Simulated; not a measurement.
# The substitutional impurity K_B in BP (F-43m) at charge −2

Aim: the structure, spin and electronic states of K_B in BP (F-43m) with charge −2. The model is a cell of 54 host atoms with 1 B taken out and 1 K put in.

Program: an electronic-structure code. Level of theory: plane-wave PAW DFT, r2SCAN; relaxation and single points of a defect supercell at fixed charge in a uniform background. Results are calculated unless marked as measured.

## (1) Starting point

The cell holds 54 atoms: 26 B, 27 P and 1 K. Cell: a = 9.623 Å, b = 9.623 Å, c = 9.623 Å, α = 60.0°, β = 60.0°, γ = 60.0°. It derives from BP (space group F-43m). Nearest the centre at fractional (0.667, 0.333, 0.667): K47 at 0.00 Å, P22 at 1.96 Å, P40 at 1.96 Å, P24 at 1.96 Å, P28 at 1.96 Å, B41 at 3.21 Å, B35 at 3.21 Å, B29 at 3.21 Å. The cell carries charge −2.

Coordinates:

```xyz
54
Lattice="0.0000 6.8046 6.8046 6.8046 0.0000 6.8046 6.8046 6.8046 0.0000" Properties=species:S:1:pos:R:3 pbc="T T T"
B     0.0000    0.0000    0.0000
P     3.4023    3.4023    3.4023
B     2.2682    2.2682    0.0000
P     5.6705    5.6705    3.4023
B     4.5364    4.5364    0.0000
P     7.9386    7.9386    3.4023
B     2.2682    0.0000    2.2682
P     5.6705    3.4023    5.6705
B     4.5364    2.2682    2.2682
P     7.9386    5.6705    5.6705
B     6.8046    4.5364    2.2682
P    10.2068    7.9386    5.6705
B     4.5364    0.0000    4.5364
P     7.9386    3.4023    7.9386
B     6.8046    2.2682    4.5364
P    10.2068    5.6705    7.9386
B     9.0727    4.5364    4.5364
P    12.4750    7.9386    7.9386
B     0.0000    2.2682    2.2682
P     3.4023    5.6705    5.6705
B     2.2682    4.5364    2.2682
P     5.6705    7.9386    5.6705
B     4.5364    6.8046    2.2682
P     7.9386   10.2068    5.6705
B     2.2682    2.2682    4.5364
P     5.6705    5.6705    7.9386
B     4.5364    4.5364    4.5364
P     7.9386    7.9386    7.9386
B     6.8046    6.8046    4.5364
P    10.2068   10.2068    7.9386
B     4.5364    2.2682    6.8046
P     7.9386    5.6705   10.2068
B     6.8046    4.5364    6.8046
P    10.2068    7.9386   10.2068
B     9.0727    6.8046    6.8046
P    12.4750   10.2068   10.2068
B     0.0000    4.5364    4.5364
P     3.4023    7.9386    7.9386
B     2.2682    6.8046    4.5364
P     5.6705   10.2068    7.9386
B     4.5364    9.0727    4.5364
P     7.9386   12.4750    7.9386
B     2.2682    4.5364    6.8046
P     5.6705    7.9386   10.2068
B     4.5364    6.8046    6.8046
P     7.9386   10.2068   10.2068
K     6.8046    9.0727    6.8046
P    10.2068   12.4750   10.2068
B     4.5364    4.5364    9.0727
P     7.9386    7.9386   12.4750
B     6.8046    6.8046    9.0727
P    10.2068   10.2068   12.4750
B     9.0727    9.0727    9.0727
P    12.4750   12.4750   12.4750
```

Screening for the image-charge correction: ε∞ = 9.31, ε0 = 9.42, computed on the host (DFPT, PBEsol, on the r2SCAN cell), and a cell off the functional's own equilibrium shifts the ionic part.

The cell's shortest repeat is 9.6 Å.

## (2) Relaxation, r2SCAN

Each atom starts 0.05 Å or so off its site in a random direction: a symmetric start keeps its symmetry, and would miss off-centre moves and Jahn–Teller distortions. Forces are taken on a 2×2×2 shifted mesh. The cell holds 2 electrons more than the neutral one, with a uniform background that keeps it neutral on the whole.

qm2.relax/input.yaml

```yaml
crystal:
  lattice:
    - [0.0, 2.26818541, 2.26818541]
    - [2.26818541, 0.0, 2.26818541]
    - [2.26818541, 2.26818541, 0.0]
  atoms:
    - { symbol: B, position: [0.0, 0.0, 0.0] }
    - { symbol: P, position: [0.75, 0.75, 0.75] }
  supercell: [3, 3, 3]
  defects: [{ substitution: { at: 46, symbol: K } }]
total_charge: -2
basis:
  ecutwfc: 500
  xc_grid: 2
hamiltonian:
  xc: r2scan
  pseudopotentials: { kind: paw, paw: { folder: soft_1 } }
kpoints:
  mp_grid: { grid: [2, 2, 2], shift: [0.5, 0.5, 0.5] }
scf:
  occupations: { method: fixed }
  max_iter: 80
output:
  forces: true
  charged_corrections: { epsilon: 9.31, static_epsilon: 9.42 }
relax:
  f_tol: 0.02
  max_steps: 80
  random_displacement: { amplitude: 0.05, seed: 7983 }
checkpoint:
  write: "../qm2.relax.run"
  compress: false
  write_wavefunctions: true
  write_every: 100000
```

Started as:

```
> dft run input.yaml --threads 4 --pin off --max-ram 7536MiB --backend cpu --events-out ev --progress --plain --runs-dir out
```

Numbers of over 12 decimals in the logs are rounded to 6 here.

The program printed:

```text
[... repeated set-up lines and file paths are left out, and long positions are rounded to six places ...]
Engine: dft, aarch64-unknown-linux-gnu
Pseudopotentials: kind: paw
Pseudopotential: B, paw, valence charge 3, recommended cutoff 500 eV (meta_gga), soft_1/B.paw
Pseudopotential: P, paw, valence charge 5, recommended cutoff 500 eV (meta_gga), soft_1/P.paw
Pseudopotential: K, paw, valence charge 9, recommended cutoff 500 eV (meta_gga), soft_1/K.paw
Functional definition: r2SCAN
  parameter k0 = 0.174
  parameter k1 = 0.065
  parameter a1 = 4.9479
  exchange = r2scan_x(k0 = k0, k1 = k1, a1 = a1)
  correlation = r2scan_c
Crystal: 54 atoms, lattice volume = 630.129 Å³
Basis set: ecut = 500 eV, 16049 PW (Γ), exchange–correlation on 144×144×144 points (8 copies of the dense FFT grid, shifted against one another)
Bands: 166, of which v1, the nominal top of the filled ones, is band 112 counted from 1 (111 counted from 0)
Symmetry: 1 space group operations
k-points: 4 of 8 (time reversal used)
Non-local potential: B, projectors of the file, l = 0: 2, l = 1: 2, l = 2: 1
Non-local potential: P, projectors of the file, l = 0: 2, l = 1: 2, l = 2: 1
Non-local potential: K, projectors of the file, l = 0: 3, l = 1: 2, l = 2: 2
PAW form: soft (Blöchl's): semilocal exchange-correlation on the pseudo side does not see the compensation charge
PAW frozen core: B, regenerated for the run's functional (the file was generated under x = pbe(κ = 0.804, μ = 0.219515), c = pbe(β = 0.066725))
PAW frozen core: P, regenerated for the run's functional (the file was generated under x = pbe(κ = 0.804, μ = 0.219515), c = pbe(β = 0.066725))
PAW frozen core: K, regenerated for the run's functional (the file was generated under x = pbe(κ = 0.804, μ = 0.219515), c = pbe(β = 0.066725))
PAW one-centre angular grid: B, 302 points (default); XC on 223 of its mesh's 2233 points in the sphere
PAW one-centre angular grid: P, 302 points (default); XC on 160 Gauss nodes
PAW one-centre angular grid: K, 302 points (default); XC on 160 Gauss nodes
Initial density: superposition of atomic densities (chi_scale 0.1, normalization cell, long waves kept (reshape's long-wave potential 0.09 eV rms))
Initial wavefunctions: pseudopotential atomic-orbital guess
Functional: x = r2scan, c = r2scan; τ floored in thin density (d = 2e-4 eV/Å³)
SCF iter   1: F=—  HF=-26108.720723 eV  |F-HF|=—  |Δ(HF+E_count)|=         —  Δρ=8.73e-2  dr2=7.51e1  dr2_τ=6.20e0  ethr=3.10e-3  ⟨swp⟩=6.8  Hψ=2526  notcnv=0  defer=208
preconditioner: auto → Resta (q_TF=auto, 2.296 Å⁻¹)  ε∞=4.5  [insulator: Δε(μ)=0.820 eV  Ē_g=11.818 eV  n_scr=136 (ndim 8)  ℏωp=22.0 eV  f_vac=0.000  ε∞_Penn≈4.5]
SCF iter   2: F=—  HF=-26095.071975 eV  |F-HF|=—  |Δ(HF+E_count)|=    1.36e1  Δρ=4.22e-2  dr2=1.16e1  dr2_τ=4.58e-1  ethr=3.10e-3  ⟨swp⟩=5.0  Hψ=1271  notcnv=0  defer=205
SCF iter   3: F=—  HF=-26094.085465 eV  |F-HF|=—  |Δ(HF+E_count)|=   9.87e-1  Δρ=1.21e-2  dr2=9.48e-1  dr2_τ=6.79e-2  ethr=3.10e-3  ⟨swp⟩=3.5  Hψ=1156  notcnv=0  defer=197
SCF iter   4: F=—  HF=-26094.094516 eV  |F-HF|=—  |Δ(HF+E_count)|=   9.05e-3  Δρ=2.49e-3  dr2=5.82e-2  dr2_τ=7.50e-3  ethr=4.23e-4  ⟨swp⟩=4.2  Hψ=958  notcnv=0  defer=208
SCF iter   5: F=—  HF=-26094.101353 eV  |F-HF|=—  |Δ(HF+E_count)|=   6.84e-3  Δρ=8.01e-4  dr2=8.05e-3  dr2_τ=2.96e-4  ethr=2.60e-5  ⟨swp⟩=4.5  Hψ=965  notcnv=0  defer=208
SCF iter   6: F=—  HF=-26094.101440 eV  |F-HF|=—  |Δ(HF+E_count)|=   8.66e-5  Δρ=2.55e-4  dr2=6.71e-4  dr2_τ=3.49e-5  ethr=3.60e-6  ⟨swp⟩=3.5  Hψ=1016  notcnv=0  defer=208
SCF iter   7: F=—  HF=-26094.101480 eV  |F-HF|=—  |Δ(HF+E_count)|=   4.06e-5  Δρ=7.76e-5  dr2=6.69e-5  dr2_τ=1.49e-6  ethr=2.99e-7  ⟨swp⟩=2.0  Hψ=718  notcnv=0  defer=208
SCF iter   8: F=-26094.101481 eV  HF=-26094.101482 eV  |F-HF|=1.37e-6  |Δ(HF+E_count)|=   2.34e-6  Δρ=1.54e-5  dr2=2.29e-6  dr2_τ=6.32e-8  ethr=4.46e-9  ⟨swp⟩=6.0  Hψ=2217  notcnv=0
SCF 1 converged in 8 iterations: F = -26094.101481 eV  dr2 = 2.29e-6
  greatest PAW one-centre occupation: 0.991 electrons in one spin orbital (limit 2), on the K atom at site 46 (counted from 0), in its partial waves of l = 0
relax step   1: F+E_penalty+E_count = -26094.10148107 eV  Δ(F+E_penalty+E_count) = +0.000e0 eV  max|allowed force component| = 7.072e0 eV/Å  Δτ_max = 0.0000 Å  (8 SCF iters, dr2 threshold 1.00e-5 eV, accepted)
[... the SCF cycles and remarks between the steps are left out from here to the last step ...]
relax step   2: F+E_penalty+E_count = -26101.13955143 eV  Δ(F+E_penalty+E_count) = -7.038e0 eV  max|allowed force component| = 4.108e0 eV/Å  Δτ_max = 0.1949 Å  (6 SCF iters, dr2 threshold 1.00e-4 eV, accepted)
relax step   3: F+E_penalty+E_count = -26104.64883551 eV  Δ(F+E_penalty+E_count) = -3.509e0 eV  max|allowed force component| = 1.802e0 eV/Å  Δτ_max = 0.1985 Å  (6 SCF iters, dr2 threshold 1.00e-4 eV, accepted)
relax step   4: F+E_penalty+E_count = -26105.83605853 eV  Δ(F+E_penalty+E_count) = -1.187e0 eV  max|allowed force component| = 8.727e-1 eV/Å  Δτ_max = 0.1953 Å  (6 SCF iters, dr2 threshold 1.00e-4 eV, accepted)
relax step   5: F+E_penalty+E_count = -26106.09770436 eV  Δ(F+E_penalty+E_count) = -2.616e-1 eV  max|allowed force component| = 2.581e-1 eV/Å  Δτ_max = 0.1760 Å  (5 SCF iters, dr2 threshold 1.00e-4 eV, accepted)
relax step   6: F+E_penalty+E_count = -26106.19352123 eV  Δ(F+E_penalty+E_count) = -9.582e-2 eV  max|allowed force component| = 4.948e-1 eV/Å  Δτ_max = 0.1566 Å  (6 SCF iters, dr2 threshold 5.83e-6 eV, accepted)
relax step   7: F+E_penalty+E_count = -26106.42772253 eV  Δ(F+E_penalty+E_count) = -2.342e-1 eV  max|allowed force component| = 5.170e-1 eV/Å  Δτ_max = 0.1959 Å  (5 SCF iters, dr2 threshold 2.14e-5 eV, accepted)
relax step   8: F+E_penalty+E_count = -26106.67855084 eV  Δ(F+E_penalty+E_count) = -2.508e-1 eV  max|allowed force component| = 2.094e-1 eV/Å  Δτ_max = 0.1921 Å  (5 SCF iters, dr2 threshold 1.00e-4 eV, accepted)
relax step   9: F+E_penalty+E_count = -26106.71247004 eV  Δ(F+E_penalty+E_count) = -3.392e-2 eV  max|allowed force component| = 5.098e-2 eV/Å  Δτ_max = 0.0708 Å  (5 SCF iters, dr2 threshold 7.19e-6 eV, accepted)
relax step  10: F+E_penalty+E_count = -26106.71303917 eV  Δ(F+E_penalty+E_count) = -5.691e-4 eV  max|allowed force component| = 3.143e-2 eV/Å  Δτ_max = 0.0116 Å  (5 SCF iters, accepted)
SCF iter   1: F=—  HF=-26106.712276 eV  |F-HF|=—  |Δ(HF+E_count)|=         —  Δρ=2.75e-4  dr2=5.34e-4  dr2_τ=4.14e-3  ethr=2.16e-6  ⟨swp⟩=5.0  Hψ=1364  notcnv=0  defer=208
SCF iter   2: F=—  HF=-26106.713469 eV  |F-HF|=—  |Δ(HF+E_count)|=   1.19e-3  Δρ=1.58e-4  dr2=1.29e-4  dr2_τ=3.59e-6  ethr=2.38e-7  ⟨swp⟩=2.0  Hψ=1145  notcnv=0  defer=208
SCF iter   3: F=—  HF=-26106.713449 eV  |F-HF|=—  |Δ(HF+E_count)|=   1.97e-5  Δρ=3.16e-5  dr2=3.77e-6  dr2_τ=5.85e-7  ethr=5.75e-8  ⟨swp⟩=2.0  Hψ=923  notcnv=0  defer=208
SCF iter   4: F=—  HF=-26106.713235 eV  |F-HF|=—  |Δ(HF+E_count)|=   2.14e-4  Δρ=8.57e-6  dr2=4.19e-7  dr2_τ=4.38e-8  ethr=1.68e-9  ⟨swp⟩=3.0  Hψ=929  notcnv=0  defer=207
SCF iter   5: F=-26106.713235 eV  HF=-26106.713235 eV  |F-HF|=5.99e-9  |Δ(HF+E_count)|=   1.71e-7  Δρ=1.70e-6  dr2=1.50e-8  dr2_τ=1.18e-9  ethr=4.46e-11  ⟨swp⟩=5.8  Hψ=2045  notcnv=0
SCF 11 converged in 5 iterations: F = -26106.713235 eV  dr2 = 1.50e-8
relax step  11: F+E_penalty+E_count = -26106.71323521 eV  Δ(F+E_penalty+E_count) = -1.960e-4 eV  max|allowed force component| = 1.211e-2 eV/Å  Δτ_max = 0.0097 Å  (5 SCF iters, accepted)
NSCF: frozen V_eff on 4 k-points
the band table was solved once a step of the walk had ended and its energy, with any forces and stress, was formed, with the checks that follow a solve (4014 applications of the Hamiltonian). They found nothing against the state; [...]
iter 1 solved again at ethr=6.72e-12 eV; its pass at ethr=3.10e-3 eV (dr2=1.50e-8 eV) is discarded
SCF iter   1: F=—  HF=-26106.713235 eV  |F-HF|=—  |Δ(HF+E_count)|=         —  Δρ=1.70e-6  dr2=1.50e-8  dr2_τ=1.18e-9  ethr=6.72e-12  ⟨swp⟩=1.0  Hψ=1844  notcnv=0
SCF iter   2: F=-26106.713235 eV  HF=-26106.713235 eV  |F-HF|=3.46e-9  |Δ(HF+E_count)|=   5.50e-9  Δρ=1.04e-6  dr2=4.91e-9  dr2_τ=3.22e-10  ethr=6.71e-12  ⟨swp⟩=3.5  Hψ=1332  notcnv=0
SCF 12 converged in 2 iterations: F = -26106.713235 eV  dr2 = 4.91e-9
NSCF: frozen V_eff on 4 k-points
the band table was solved once a step of the walk had ended and its energy, with any forces and stress, was formed, with the checks that follow a solve (2464 applications of the Hamiltonian). They found nothing against the state; [...]
SCF converged after 2 iterations
Free energy (F): -26106.713235 eV
Harris-Foulkes:  -26106.713235 eV  (|F-HF|=3.46e-9)
Internal energy: -26106.713235 eV  (E = F + TS)
E sigma→0 (E₀):  -26106.713235 eV
Fermi energy:    10.374757 eV
--- Per-component energies (eV) ---
  E_band       = 510.834252
  E_kinetic    = 3537.079818
  E_local      = -2097.468092  (includes V_loc(G=0)·N_el)
  E_nonlocal   = 1065.142641
  E_hartree    = 649.904947
  E_xc         = -2876.219914
  E_vxc        = -3135.720859  (∫ρ·V_xc dr)
  E_paw        = -18144.035027  (= ΣΔE_a)
  E_vpaw       = -302.875453  (= ΣTr[D̂ρ^β])
  E_aug_tail   = 0.000005  (compensation charges beyond the density's cutoff)
  E_vtau       = 144.866327  (kinetic-family band-sum trace: ∫τ·v_τ [+ j·A + Jᵃ·Aᵃ] dr)
  E_ewald      = -8237.989190
  E_core_change = -3.128424  (= ΣΔE_core)
  E_smearing   = -0.000000  (= −TS)
  E_closure    = -0.000000  (closes the sum)
  E_deformation_potential = -33.325602  (in the stress; not in F)
  Σ components = -26106.713235   (vs F -26106.713235, Δ=0.00e0)
--- Forces (eV/Å), atoms counted from 1 ---
  atom   1  B     -0.00210341     0.00358358     0.00610747
  atom   2  P      0.00210923    -0.00908877     0.00063960
  [... 19 atoms left out ...]
  atom  22  P      0.00487991     0.00034871    -0.00191369
  [... 1 atom left out ...]
  atom  24  P      0.00024156     0.00529481    -0.00097932
  atom  25  B     -0.00280929     0.00415109     0.00585576
  [... 2 atoms left out ...]
  atom  28  P      0.00044801    -0.00470162    -0.00003433
  atom  29  B     -0.00579381     0.00108281     0.00999245
  [... 5 atoms left out ...]
  atom  35  B     -0.00068929    -0.00265285    -0.00110063
  [... 4 atoms left out ...]
  atom  40  P     -0.00390377     0.00006435    -0.00613850
  atom  41  B      0.00357562    -0.00853925     0.01213294
  [... 3 atoms left out ...]
  atom  45  B     -0.00588689     0.00063935     0.00788268
  [... 1 atom left out ...]
  atom  47  K     -0.00847446    -0.00474001    -0.00451085
  [... 7 atoms left out ...]
  max |Σ_I F_I| component: 6.32e-3 eV/Å
--- Charged-cell corrections in eV (Makov–Payne, q = -2.000 e, ε = 9.420) ---
  F (periodic)     = -26106.713235  (uncorrected; the corrections below are reported, never added to it)
  E_corr1          = +1.029977  (monopole, q²α_M/2εL)
  F Makov-Payne    = -26105.683259  (F + E_corr1; no measured alignment; for a localised charge, not one spread in a band: unchecked)
  no potential alignment in this run, which stands beside a crystal: run the host's input off dft write-host-input, and read the two finished runs by dft place-levels (neither reads a slab, a wire or a sheet, whose cell leaves a vacuum)
--- Band table (eV) ---
  k-point 0: bands = ["-20.9243", "-6.9260", "-6.0584", "-5.4886", [... 158 left out ...] "16.1673", "16.4124", "16.4316", "16.7194"]
  k-point 1: bands = ["-20.9243", "-6.6365", "-6.2844", "-5.9863", [... 158 left out ...] "15.8364", "15.9154", "15.9375", "15.9733"]
  [... further k-points left out ...]
--- Relaxed structure (11 steps of the walk, 11 accepted, 0 SCFs on fresh bases) ---
  F+E_penalty+E_count = -26106.71323521 eV   max|allowed force component| = 1.211e-2 eV/Å
  atoms:
    - { symbol: B, position: [0.002866, -0.002890, 0.002543] }
    - { symbol: P, position: [0.250044, 0.249833, 0.249783] }
    [... 19 atoms left out ...]
    - { symbol: P, position: [0.549990, 0.203417, 0.549749] }
    [... 1 atom left out ...]
    - { symbol: P, position: [0.583692, 0.241793, 0.932600] }
    - { symbol: B, position: [0.337955, 0.328657, 0.004393] }
    [... 2 atoms left out ...]
    - { symbol: P, position: [0.550500, 0.695484, 0.550307] }
    - { symbol: B, position: [0.327521, 0.330850, 0.669233] }
    [... 5 atoms left out ...]
    - { symbol: B, position: [0.327814, 0.671613, 0.669539] }
    [... 4 atoms left out ...]
    - { symbol: P, position: [0.932743, 0.241870, 0.583523] }
    - { symbol: B, position: [0.673680, -0.009679, 0.673419] }
    [... 3 atoms left out ...]
    - { symbol: B, position: [0.669448, 0.330829, 0.327419] }
    [... 1 atom left out ...]
    - { symbol: K, position: [0.609113, 0.390245, 0.609148] }
    [... 7 atoms left out ...]
```

It took 4.4 min on 4 threads of Arm Neoverse V1, shared host; peak memory 3.1 GiB; 17 min of CPU time.

Step by step:

```
step  energy less that of the first step (eV)  largest force component (eV/Å)
   1                                   0.0000                          7.0719
   2                                  -7.0381                          4.1076
   3                                 -10.5474                          1.8018
   4                                 -11.7346                          0.8727
   5                                 -11.9962                          0.2581
   6                                 -12.0920                          0.4948
   7                                 -12.3262                          0.5170
   8                                 -12.5771                          0.2094
   9                                 -12.6110                          0.0510
  10                                 -12.6116                          0.0314
  11                                 -12.6118                          0.0121
```

The atoms that moved most (Å, from the sites as typed, ahead of the random displacement, the mean shift of all atoms taken out):

| atom | dx | dy | dz | length |
| --- | --- | --- | --- | --- |
| P22 | -0.543 | -0.458 | -0.543 | 0.894 |
| P28 | 0.541 | -0.450 | 0.540 | 0.887 |
| K47 | -0.002 | -0.785 | -0.004 | 0.785 |
| P24 | 0.055 | 0.109 | -0.053 | 0.133 |
| P40 | -0.052 | 0.108 | 0.055 | 0.132 |
| B53 | 0.019 | 0.099 | 0.019 | 0.102 |
| B41 | -0.018 | 0.091 | -0.018 | 0.095 |
| B29 | 0.003 | -0.024 | -0.056 | 0.061 |

The largest force component ends at 0.0121 eV/Å, within the tolerance of 0.02 eV/Å. The energy fell by 12.61 eV, counted from the randomly displaced start.

Neighbours of K47 at the end:

```csv
atom,distance (Å)
P22,2.502
P28,2.503
P24,2.633
P40,2.634
B29,2.767
B45,2.767
B35,2.769
B51,2.770
```

(Continued in part 2 of 2.)

[Logs are printed without paths, hosts, clocks, repeated set-up lines and the standing remarks that a program may print on its own settings, such as how far it seeks lower states.]

[Hosts, paths, dates, database ids (printed as entryN), source tags and the programs' standing remarks are cut or masked in the printed files.]

[A defect's name tells the site on which it was built; relaxed atoms can leave that site.]

[For some hosts the program warned that the k-mesh of the response run may be too coarse for force constants and the static dielectric constant; such warnings are not shown here.]
